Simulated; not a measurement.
# ZnSe (Stilleite) under uniaxial strain along [110]

How do the gap, the valleys and the masses of ZnSe (Stilleite) change under stress along [110]?

Program: an electronic-structure code. Level of theory: DFT r2SCAN, spin-orbit coupling, plane waves, PAW; PAW set soft_1. Results are calculated unless marked as measured.

This is a report of a sequence of runs, with most program output left out.

## 1. Starting point

It takes space group F-43m (No. 216, cubic). Conventional cell: a = 5.668 Å, b = 5.668 Å, c = 5.668 Å, α = 90.00°, β = 90.00°, γ = 90.00°. Zn has 4 Se at 2.45 Å nearest. Nearest to Se lie 4 Zn at 2.45 Å. Farther neighbours and most contacts between anions are not listed.

Structure file:

```cif
data_structure
_symmetry_space_group_name_H-M 'F-43m'
_symmetry_Int_Tables_number 216
_cell_length_a 5.6676
_cell_length_b 5.6676
_cell_length_c 5.6676
_cell_angle_alpha 90.000
_cell_angle_beta 90.000
_cell_angle_gamma 90.000
_cell_volume 182.05
loop_
_atom_site_label
_atom_site_type_symbol
_atom_site_symmetry_multiplicity
_atom_site_Wyckoff_symbol
_atom_site_fract_x
_atom_site_fract_y
_atom_site_fract_z
_atom_site_occupancy
Zn1 Zn 4 a 0.00000 0.00000 0.00000 1
Se1 Se 4 c 0.25000 0.25000 0.25000 1
```

## 2. Tight relaxation

The runs that follow take small differences, which need a base closer to rest than an ordinary relaxation gives.

Input file input.yaml:

```yaml
crystal:
  lattice:
    - [0.0, 2.8338, 2.8338]
    - [2.8338, 0.0, 2.8338]
    - [2.8338, 2.8338, 0.0]
  atoms:
    - { symbol: Zn, position: [0.0, 0.0, 0.0] }
    - { symbol: Se, position: [0.75, 0.75, 0.75] }
kpoints:
  mp_grid: { grid: [6, 6, 6] }
hamiltonian:
  xc: r2scan
  pseudopotentials: { kind: paw_fr, paw: { folder: soft_1 } }
scf:
  occupations: { method: fixed }
output:
  forces: true
  stress: true
  eigenvalues: true
magnetization:
  noncollinear: true
  spin_orbit: true
relax:
  adjacent_minimum: "off"
  f_tol: 0.001
  max_steps: 60
  cell: { stress_tol: 0.01 }
```

The run is started by

```console
$ dft run input.yaml --threads 4 --pin off --max-ram 9216MiB --backend cpu --events-out ev --progress --plain --runs-dir out
```

Wall time 22 s (4 threads of Intel Xeon at 2.70GHz, shared host); peak memory 0.74 GiB; 73 s of CPU time.

Little changed from the start: no atom moved by 0.005 Å and no cell edge by 0.1 %.

Numbers from this step:

| Item | Value |
| --- | --- |
| free energy | -8799.9947 eV |
| pressure | -0.006908 GPa |
| energy per atom | -4399.9974 eV |
| volume per atom | 22.75 Å³/atom |
| VBM k | 0, 0, 0 |
| CBM k | 0, 0, 0 |
| gap on the ground-state mesh | 1.739 eV |
| direct gap on the ground-state mesh | 1.739 eV |

## 3. Cell, strain +0 %

A self-consistent run at this geometry gives its density, potential and energy.

The unstrained member of the series.

input.yaml, the sections that differ from step 2:

```yaml
crystal:
  lattice:
    - [0.0, 2.8334372937, 2.8334372937]
    - [2.8334372937, 0.0, 2.8334372937]
    - [2.8334372937, 2.8334372937, 0.0]
  atoms:
    - { symbol: Zn, position: [0.0, 0.0, 0.0] }
    - { symbol: Se, position: [0.75, 0.75, 0.75] }
scf:
  occupations: { method: gaussian, width: 0.02 }
# kpoints, hamiltonian, output, magnetization: as in step 2
# relax: removed
```

The job ended after 7.9 s (4 threads; peak memory 0.7 GiB; 25 s of CPU time).

The pressure is -0.01 GPa.

The run ends at a pressure of -0.01 GPa.

## 4. Band edges, strain +0 %

Central differences along 13 directions give the curvature at each extremum. Two step lengths are used, which the caption names.

input.yaml, the sections that differ from step 3:

```yaml
scf:
  occupations: { method: gaussian, width: 0.01 }
  n_extra_bands: 16
output:
  eigenvalues: true
  eigenstates:
    kpoints:
      - [0.0, 0.0, 0.0]
      - [0.0, 0.003607644, 0.003607644]
      - [0.003607644, 0.0, 0.003607644]
      - [0.003607644, 0.003607644, 0.0]
      - [0.00255099, 0.00255099, 0.00510198]
      - [-0.00255099, 0.00255099, 0.0]
      - [0.00255099, 0.00510198, 0.00255099]
      - [-0.00255099, 0.0, 0.00255099]
      [... 98 more points cut here ...]
checkpoint:
  read: start.run
  write: ck
  compress: false
  write_wavefunctions: false
  write_every: 100000
# crystal, kpoints, hamiltonian, magnetization: as in step 3
```

Run time: 21 s. Hardware: 4 threads; peak memory 0.74 GiB; 79 s of CPU time.

Principal masses from central differences at 0.008 and 0.03 1/Å; none where several bands meet, where no mass tensor could be fitted or where the gap at the point is too small for a parabola. Band extrema:

```tsv
band	point	k1	k2	k3	valleys in the zone	degeneracy	E - E_VBM (eV)	direct gap there (eV)	m1 (m_e)	m2 (m_e)	m3 (m_e)	DOS mass of one valley (m_e)	conductivity mass (m_e)	non-parabolicity (1/eV)
conduction	Γ	0	0	0	1	2	1.739	1.739	0.123	0.123	0.123	0.123	0.123	-
valence	Γ	0	0	0	1	4	0	1.739	-	-	-	-	-	-
```

The gap is 1.739 eV.

## 5. Cell, strain -0.5 %

The strain along the axis is imposed. The two axes across it are adjusted in a few runs until their stresses vanish, with the ions relaxed where symmetry leaves them free; the last run is shown.

The cell differs from the one that the last finished run ended in (c 4.007 → 3.987 Å).

input.yaml, the sections that differ from step 4:

```yaml
crystal:
  lattice:
    - [-0.0070417544, 2.8263118616, 2.8416170775]
    - [2.8263118616, -0.0070417544, 2.8416170775]
    - [2.8192701072, 2.8192701072, 0.0]
  atoms:
    - { symbol: Zn, position: [0.0, 0.0, 0.0] }
    - { symbol: Se, position: [0.75, 0.75, 0.75] }
scf:
  occupations: { method: gaussian, width: 0.02 }
output:
  forces: true
  stress: true
  eigenvalues: true
relax:
  adjacent_minimum: "off"
  f_tol: 0.001
  max_steps: 60
# kpoints, hamiltonian, magnetization: as in step 4
# checkpoint: removed
```

Run time: 54 s. Hardware: 4 threads; peak memory 0.81 GiB; 3.2 min of CPU time.

Hardly anything moved in the relaxation; the energy changed by under 0.2 meV an atom.

With a free strain of -0.00 % and +0.29 %, built into this cell, the stress on the free axes is gone.

## 6. Band edges, strain -0.5 %

Input file input.yaml:

```yaml
crystal:
  lattice:
    - [-0.0070417544, 2.8263118616, 2.8416170775]
    - [2.8263118616, -0.0070417544, 2.8416170775]
    - [2.8192701072, 2.8192701072, 0.0]
  atoms:
    - { symbol: Zn, position: [0.0004217244, 0.0004217244, -0.0004217244] }
    - { symbol: Se, position: [0.7495782756, 0.7495782756, 0.7504217244] }
kpoints:
  mp_grid: { grid: [6, 6, 6] }
hamiltonian:
  xc: r2scan
  pseudopotentials: { kind: paw_fr, paw: { folder: soft_1 } }
scf:
  occupations: { method: gaussian, width: 0.01 }
  n_extra_bands: 16
output:
  eigenvalues: true
  eigenstates:
    kpoints:
      - [0.0, 0.0, 0.0]
      - [-8.966e-06, 0.003598572, 0.003589606]
      - [0.003598572, -8.966e-06, 0.003589606]
      - [0.003618059, 0.003618059, 0.0]
      - [0.002538235, 0.002538235, 0.00507647]
      - [-0.002550914, 0.002550914, 0.0]
      - [0.002552014, 0.005102929, 0.002538235]
      - [-0.002564694, -1.378e-05, 0.002538235]
      [... 98 more points cut here ...]
magnetization:
  noncollinear: true
  spin_orbit: true
checkpoint:
  read: start.run
  write: ck
  compress: false
  write_wavefunctions: false
  write_every: 100000
```

It took 28 s on 4 threads; peak memory 0.81 GiB; 1.8 min of CPU time.

Principal masses from central differences at 0.008 and 0.03 1/Å; none where several bands meet, where no mass tensor could be fitted or where the gap at the point is too small for a parabola; none for the valence maximum, since another band lies close below it and the curvature changes within a few kT or between the two step lengths. Band extrema:

```tsv
band	point	k1	k2	k3	valleys in the zone	degeneracy	E - E_VBM (eV)	direct gap there (eV)	m1 (m_e)	m2 (m_e)	m3 (m_e)	DOS mass of one valley (m_e)	conductivity mass (m_e)	non-parabolicity (1/eV)
conduction	Γ	0	0	0	1	2	1.736	1.736	0.122	0.123	0.124	0.123	0.123	-
valence	Γ	0	0	0	1	2	0	1.736	-	-	-	-	-	-
```

The gap is 1.736 eV, -3 meV against the first member of the series.

## 7. Cell, strain +0.5 %

The cell differs from the one that the last finished run ended in (c 3.987 → 4.027 Å, α 60.2 → 59.8°, β 60.2 → 59.8°; other edges change by under 0.2 %).

input.yaml, the sections that differ from step 6:

```yaml
crystal:
  lattice:
    - [0.0070417544, 2.8405627257, 2.8252575099]
    - [2.8405627257, 0.0070417544, 2.8252575099]
    - [2.8476044801, 2.8476044801, 0.0]
  atoms:
    - { symbol: Zn, position: [0.0, 0.0, 0.0] }
    - { symbol: Se, position: [0.75, 0.75, 0.75] }
scf:
  occupations: { method: gaussian, width: 0.02 }
output:
  forces: true
  stress: true
  eigenvalues: true
relax:
  adjacent_minimum: "off"
  f_tol: 0.001
  max_steps: 60
# kpoints, hamiltonian, magnetization: as in step 6
# checkpoint: removed
```

The job ended after 53 s (4 threads; peak memory 0.82 GiB; 3.2 min of CPU time).

No atom moved by 0.005 Å in the relaxation.

With a free strain of +0.00 % and -0.29 %, built into this cell, the stress on the free axes is gone.

## 8. Band edges, strain +0.5 %

Input file input.yaml:

```yaml
crystal:
  lattice:
    - [0.0070417544, 2.8405627257, 2.8252575099]
    - [2.8405627257, 0.0070417544, 2.8252575099]
    - [2.8476044801, 2.8476044801, 0.0]
  atoms:
    - { symbol: Zn, position: [-0.0004163821, -0.0004163821, 0.0004163821] }
    - { symbol: Se, position: [0.7504163821, 0.7504163821, 0.7495836179] }
kpoints:
  mp_grid: { grid: [6, 6, 6] }
hamiltonian:
  xc: r2scan
  pseudopotentials: { kind: paw_fr, paw: { folder: soft_1 } }
scf:
  occupations: { method: gaussian, width: 0.01 }
  n_extra_bands: 16
output:
  eigenvalues: true
  eigenstates:
    kpoints:
      - [0.0, 0.0, 0.0]
      - [8.966e-06, 0.003616717, 0.003625683]
      - [0.003616717, 8.966e-06, 0.003625683]
      - [0.00359723, 0.00359723, 0.0]
      - [0.002563745, 0.002563745, 0.00512749]
      - [-0.002551065, 0.002551065, 0.0]
      - [0.002549965, 0.00510103, 0.002563745]
      - [-0.002537286, 1.378e-05, 0.002563745]
      [... 98 more points cut here ...]
magnetization:
  noncollinear: true
  spin_orbit: true
checkpoint:
  read: start.run
  write: ck
  compress: false
  write_wavefunctions: false
  write_every: 100000
```

The job ended after 25 s (4 threads; peak memory 0.81 GiB).

Principal masses from central differences at 0.008 and 0.03 1/Å; none where several bands meet, where no mass tensor could be fitted or where the gap at the point is too small for a parabola; none for the valence maximum, since another band lies close below it and the curvature changes within a few kT or between the two step lengths. Band extrema:

```tsv
band	point	k1	k2	k3	valleys in the zone	degeneracy	E - E_VBM (eV)	direct gap there (eV)	m1 (m_e)	m2 (m_e)	m3 (m_e)	DOS mass of one valley (m_e)	conductivity mass (m_e)	non-parabolicity (1/eV)
conduction	Γ	0	0	0	1	2	1.718	1.718	0.121	0.122	0.123	0.122	0.122	-
valence	Γ	0	0	0	1	2	0	1.718	-	-	-	-	-	-
```

The gap is 1.718 eV, -20 meV against the first member of the series.

## 9. Cell, strain -1 %

The cell differs from the one that the last finished run ended in (c 4.027 → 3.967 Å, α 59.8 → 60.3°, β 59.8 → 60.3°; other edges change by under 0.2 %).

input.yaml, the sections that differ from step 8:

```yaml
crystal:
  lattice:
    - [-0.0140835088, 2.8191864295, 2.8497968612]
    - [2.8191864295, -0.0140835088, 2.8497968612]
    - [2.8051029207, 2.8051029207, 0.0]
  atoms:
    - { symbol: Zn, position: [0.0, 0.0, 0.0] }
    - { symbol: Se, position: [0.75, 0.75, 0.75] }
scf:
  occupations: { method: gaussian, width: 0.02 }
output:
  forces: true
  stress: true
  eigenvalues: true
relax:
  adjacent_minimum: "off"
  f_tol: 0.001
  max_steps: 60
# kpoints, hamiltonian, magnetization: as in step 8
# checkpoint: removed
```

It took 45 s on 4 threads; peak memory 0.81 GiB.

Hardly anything moved in the relaxation; the energy changed by under 0.2 meV an atom.

With a free strain of -0.01 % and +0.58 %, built into this cell, the stress on the free axes is gone.

## 10. Band edges, strain -1 %

Input file input.yaml:

```yaml
crystal:
  lattice:
    - [-0.0140835088, 2.8191864295, 2.8497968612]
    - [2.8191864295, -0.0140835088, 2.8497968612]
    - [2.8051029207, 2.8051029207, 0.0]
  atoms:
    - { symbol: Zn, position: [0.0008488399, 0.0008488399, -0.0008488399] }
    - { symbol: Se, position: [0.7491511601, 0.7491511601, 0.7508488399] }
kpoints:
  mp_grid: { grid: [6, 6, 6] }
hamiltonian:
  xc: r2scan
  pseudopotentials: { kind: paw_fr, paw: { folder: soft_1 } }
scf:
  occupations: { method: gaussian, width: 0.01 }
  n_extra_bands: 16
output:
  eigenvalues: true
  eigenstates:
    kpoints:
      - [0.0, 0.0, 0.0]
      - [-1.7932e-05, 0.0035895, 0.003571568]
      - [0.0035895, -1.7932e-05, 0.003571568]
      - [0.003628474, 0.003628474, 0.0]
      - [0.00252548, 0.00252548, 0.00505096]
      - [-0.002550839, 0.002550839, 0.0]
      - [0.002553039, 0.005103878, 0.00252548]
      - [-0.002578398, -2.7559e-05, 0.00252548]
      [... 98 more points cut here ...]
magnetization:
  noncollinear: true
  spin_orbit: true
checkpoint:
  read: start.run
  write: ck
  compress: false
  write_wavefunctions: false
  write_every: 100000
```

Wall time 28 s (4 threads); peak memory 0.81 GiB.

Principal masses from central differences at 0.008 and 0.03 1/Å; none where several bands meet, where no mass tensor could be fitted or where the gap at the point is too small for a parabola; none for the valence maximum, since another band lies close below it and the curvature changes within a few kT or between the two step lengths. Band extrema:

```tsv
band	point	k1	k2	k3	valleys in the zone	degeneracy	E - E_VBM (eV)	direct gap there (eV)	m1 (m_e)	m2 (m_e)	m3 (m_e)	DOS mass of one valley (m_e)	conductivity mass (m_e)	non-parabolicity (1/eV)
conduction	Γ	0	0	0	1	2	1.73	1.73	0.121	0.124	0.125	0.123	0.123	-
valence	Γ	0	0	0	1	2	0	1.73	-	-	-	-	-	-
```

The gap is 1.730 eV, -9 meV against the first member of the series.

## 11. Cell, strain +1 %

The cell differs from the one that the last finished run ended in (c 3.967 → 4.047 Å, α 60.3 → 59.7°, β 60.3 → 59.7°; other edges change by under 0.2 %).

input.yaml, the sections that differ from step 10:

```yaml
crystal:
  lattice:
    - [0.0139898796, 2.847781787, 2.8163465754]
    - [2.847781787, 0.0139898796, 2.8163465754]
    - [2.8617716666, 2.8617716666, 0.0]
  atoms:
    - { symbol: Zn, position: [0.0, 0.0, 0.0] }
    - { symbol: Se, position: [0.75, 0.75, 0.75] }
scf:
  occupations: { method: gaussian, width: 0.02 }
output:
  forces: true
  stress: true
  eigenvalues: true
relax:
  adjacent_minimum: "off"
  f_tol: 0.001
  max_steps: 60
# kpoints, hamiltonian, magnetization: as in step 10
# checkpoint: removed
```

Elapsed: 43 s, on 4 threads; peak memory 0.82 GiB; 2.6 min of CPU time.

With a free strain of +0.01 % and -0.60 %, built into this cell, the stress on the free axes is gone.

## 12. Band edges, strain +1 %

Input file input.yaml:

```yaml
crystal:
  lattice:
    - [0.0139898796, 2.847781787, 2.8163465754]
    - [2.847781787, 0.0139898796, 2.8163465754]
    - [2.8617716666, 2.8617716666, 0.0]
  atoms:
    - { symbol: Zn, position: [-0.0008220875, -0.0008220875, 0.0008220875] }
    - { symbol: Se, position: [0.7508220875, 0.7508220875, 0.7491779125] }
kpoints:
  mp_grid: { grid: [6, 6, 6] }
hamiltonian:
  xc: r2scan
  pseudopotentials: { kind: paw_fr, paw: { folder: soft_1 } }
scf:
  occupations: { method: gaussian, width: 0.01 }
  n_extra_bands: 16
output:
  eigenvalues: true
  eigenstates:
    kpoints:
      - [0.0, 0.0, 0.0]
      - [1.7812e-05, 0.003625908, 0.003643721]
      - [0.003625908, 1.7812e-05, 0.003643721]
      - [0.003585884, 0.003585884, 0.0]
      - [0.0025765, 0.0025765, 0.005152999]
      - [-0.002551309, 0.002551309, 0.0]
      - [0.002548198, 0.005099507, 0.0025765]
      - [-0.002523007, 2.8302e-05, 0.0025765]
      [... 98 more points cut here ...]
magnetization:
  noncollinear: true
  spin_orbit: true
checkpoint:
  read: start.run
  write: ck
  compress: false
  write_wavefunctions: false
  write_every: 100000
```

Elapsed: 26 s, on 4 threads; peak memory 0.81 GiB.

Principal masses from central differences at 0.008 and 0.03 1/Å; none where several bands meet, where no mass tensor could be fitted or where the gap at the point is too small for a parabola; none for the valence maximum, since another band lies close below it and the curvature changes within a few kT or between the two step lengths. Band extrema:

```tsv
band	point	k1	k2	k3	valleys in the zone	degeneracy	E - E_VBM (eV)	direct gap there (eV)	m1 (m_e)	m2 (m_e)	m3 (m_e)	DOS mass of one valley (m_e)	conductivity mass (m_e)	non-parabolicity (1/eV)
conduction	Γ	0	0	0	1	2	1.699	1.699	0.12	0.122	0.124	0.122	0.122	0.6
valence	Γ	0	0	0	1	2	0	1.699	-	-	-	-	-	-
```

The gap is 1.699 eV, -40 meV against the first member of the series.

## 13. Cell, strain -1.5 %

The cell differs from the one that the last finished run ended in (c 4.047 → 3.947 Å, α 59.7 → 60.5°, β 59.7 → 60.5°; other edges change by under 0.2 %).

input.yaml, the sections that differ from step 12:

```yaml
crystal:
  lattice:
    - [-0.0210526056, 2.8119883399, 2.85814463]
    - [2.8119883399, -0.0210526056, 2.85814463]
    - [2.7909357343, 2.7909357343, 0.0]
  atoms:
    - { symbol: Zn, position: [0.0, 0.0, 0.0] }
    - { symbol: Se, position: [0.75, 0.75, 0.75] }
scf:
  occupations: { method: gaussian, width: 0.02 }
output:
  forces: true
  stress: true
  eigenvalues: true
relax:
  adjacent_minimum: "off"
  f_tol: 0.001
  max_steps: 60
# kpoints, hamiltonian, magnetization: as in step 12
# checkpoint: removed
```

The job ended after 43 s (4 threads; peak memory 0.82 GiB; 2.6 min of CPU time).

With a free strain of -0.01 % and +0.87 %, built into this cell, the stress on the free axes is gone.

## 14. Band edges, strain -1.5 %

Input file input.yaml:

```yaml
crystal:
  lattice:
    - [-0.0210526056, 2.8119883399, 2.85814463]
    - [2.8119883399, -0.0210526056, 2.85814463]
    - [2.7909357343, 2.7909357343, 0.0]
  atoms:
    - { symbol: Zn, position: [0.0012764217, 0.0012764217, -0.0012764217] }
    - { symbol: Se, position: [0.7487235783, 0.7487235783, 0.7512764217] }
kpoints:
  mp_grid: { grid: [6, 6, 6] }
hamiltonian:
  xc: r2scan
  pseudopotentials: { kind: paw_fr, paw: { folder: soft_1 } }
scf:
  occupations: { method: gaussian, width: 0.01 }
  n_extra_bands: 16
output:
  eigenvalues: true
  eigenstates:
    kpoints:
      - [0.0, 0.0, 0.0]
      - [-2.6805e-05, 0.003580335, 0.00355353]
      - [0.003580335, -2.6805e-05, 0.00355353]
      - [0.003639103, 0.003639103, 0.0]
      - [0.002512725, 0.002512725, 0.00502545]
      - [-0.002550633, 0.002550633, 0.0]
      - [0.00255428, 0.005104913, 0.002512725]
      - [-0.002592188, -4.1555e-05, 0.002512725]
      [... 98 more points cut here ...]
magnetization:
  noncollinear: true
  spin_orbit: true
checkpoint:
  read: start.run
  write: ck
  compress: false
  write_wavefunctions: false
  write_every: 100000
```

Wall time 25 s (4 threads); peak memory 0.81 GiB.

Principal masses from central differences at 0.008 and 0.03 1/Å; none where several bands meet, where no mass tensor could be fitted or where the gap at the point is too small for a parabola; none for the valence maximum, since another band lies close below it and the curvature changes within a few kT or between the two step lengths. Band extrema:

```tsv
band	point	k1	k2	k3	valleys in the zone	degeneracy	E - E_VBM (eV)	direct gap there (eV)	m1 (m_e)	m2 (m_e)	m3 (m_e)	DOS mass of one valley (m_e)	conductivity mass (m_e)	non-parabolicity (1/eV)
conduction	Γ	0	0	0	1	2	1.722	1.722	0.12	0.124	0.127	0.124	0.124	0.59
valence	Γ	0	0	0	1	2	0	1.722	-	-	-	-	-	-
```

The gap is 1.722 eV, -17 meV against the first member of the series.

(Continued in part 2 of 2.)

[Launcher and loader lines and one remark on files are left out of these logs.]

[Logs are printed without paths, hosts, clocks, repeated set-up lines and the standing remarks that a program may print on its own settings, such as how far it seeks lower states.]

[Hosts, paths, dates, database ids (printed as entryN), source tags and the programs' standing remarks are cut or masked in the printed files.]
